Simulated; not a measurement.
# W (Im-3m, 1 atom in the cell): heat capacity C_V against temperature, fitted and tested on a withheld row

System: W (Im-3m, 1 atom in the cell), 1 W in the cell. Cell as run: a = 2.732, b = 2.732, c = 2.732 Å, angles 109.5, 109.5, 109.5°, 1 atoms. From the study “Lattice dynamics of W (Im-3m, 1 atom in the cell)”.

Method: DFT PBEsol, scalar-relativistic, plane waves, PAW. Settings shared by all rows: cutoff 420 eV, 20×20×20 k-mesh, 4×4×4 q-mesh, Methfessel-Paxton occupations, smearing width 0.2 eV. The program's warnings: eigensolver not converged. Spin-orbit coupling is left out, which can matter for the heavy elements here. A phonon run warned that its eigensolver left some bands unconverged in a pass. These are harmonic frequencies at zero temperature: anharmonic shifts, linewidths and thermal expansion are left out.

Harmonic thermodynamic functions per atom, from the density of states. Interpolated from a 4×4×4 q mesh.

Results; the value marked ? is withheld:

| temperature (K) | heat capacity C_V (J/mol-atom/K) |
| --- | --- |
| 0 | 0.00 |
| 50 | 5.90 |
| 100 | 16.10 |
| 200 | 22.20 |
| 300 | 23.67 |
| 400 | 24.21 |
| 500 | 24.47 |
| 600 | 24.62 |
| 700 | 24.70 |
| 800 | 24.76 |
| 900 | 24.80 |
| 1000 | ? |

Q: What heat capacity C_V should the row at temperature = 1000 K hold? Fit a suitable law to the other rows.

**Law.** At high temperature the harmonic heat capacity approaches 3R as C_V = 3R (1 − Θ²/20T² + b/T⁴), a parabola in 1/T², with Θ the second-moment Debye temperature. Only rows above 0.85 × 3R are used. In symbols, C_V = c0 + c1 w + c2 w², w = 10⁴/T², with heat capacity C_V in J/mol-atom/K.

**Fit.** Least squares on 8 rows gives c0 = 24.9444, c1 = -11.9229 and c2 = 3.7876.

| temperature (K) | w | computed | fit | computed − fit |
| --- | --- | --- | --- | --- |
| 200 | 0.25 | 22.20 | 22.200 | 0.000 |
| 300 | 0.11111 | 23.67 | 23.666 | 0.004 |
| 400 | 0.0625 | 24.21 | 24.214 | -0.004 |
| 500 | 0.04 | 24.47 | 24.474 | -0.004 |
| 600 | 0.027778 | 24.62 | 24.616 | 0.004 |
| 700 | 0.020408 | 24.70 | 24.703 | -0.003 |
| 800 | 0.015625 | 24.76 | 24.759 | 0.001 |
| 900 | 0.012346 | 24.80 | 24.798 | 0.002 |

The intercept, 24.94, stands against 3R = 24.94 J/(mol K). From the linear term, Θ = √(−20 × 10⁴ c1 / c0) = 309 K.

**Prediction.** At temperature = 1000 K, w = 0.01, so the law predicts 24.826 J/mol-atom/K. The computed value is 24.82 J/mol-atom/K, within one unit of its last digit of the prediction. The row lies beyond the fitted rows, so this is an extrapolation. The miss is of the size of the rounding of the printed values.

Measured cost: 2.2 min on 4 threads of Arm Neoverse V1, shared host (DFPT phonons, PBEsol, W, 1 atom, k-mesh 20×20×20, cutoff 420 eV, q-mesh 4×4×4).

[Hosts, paths, dates, database ids (printed as entryN), source tags and the programs' standing remarks are cut or masked in the printed files.]
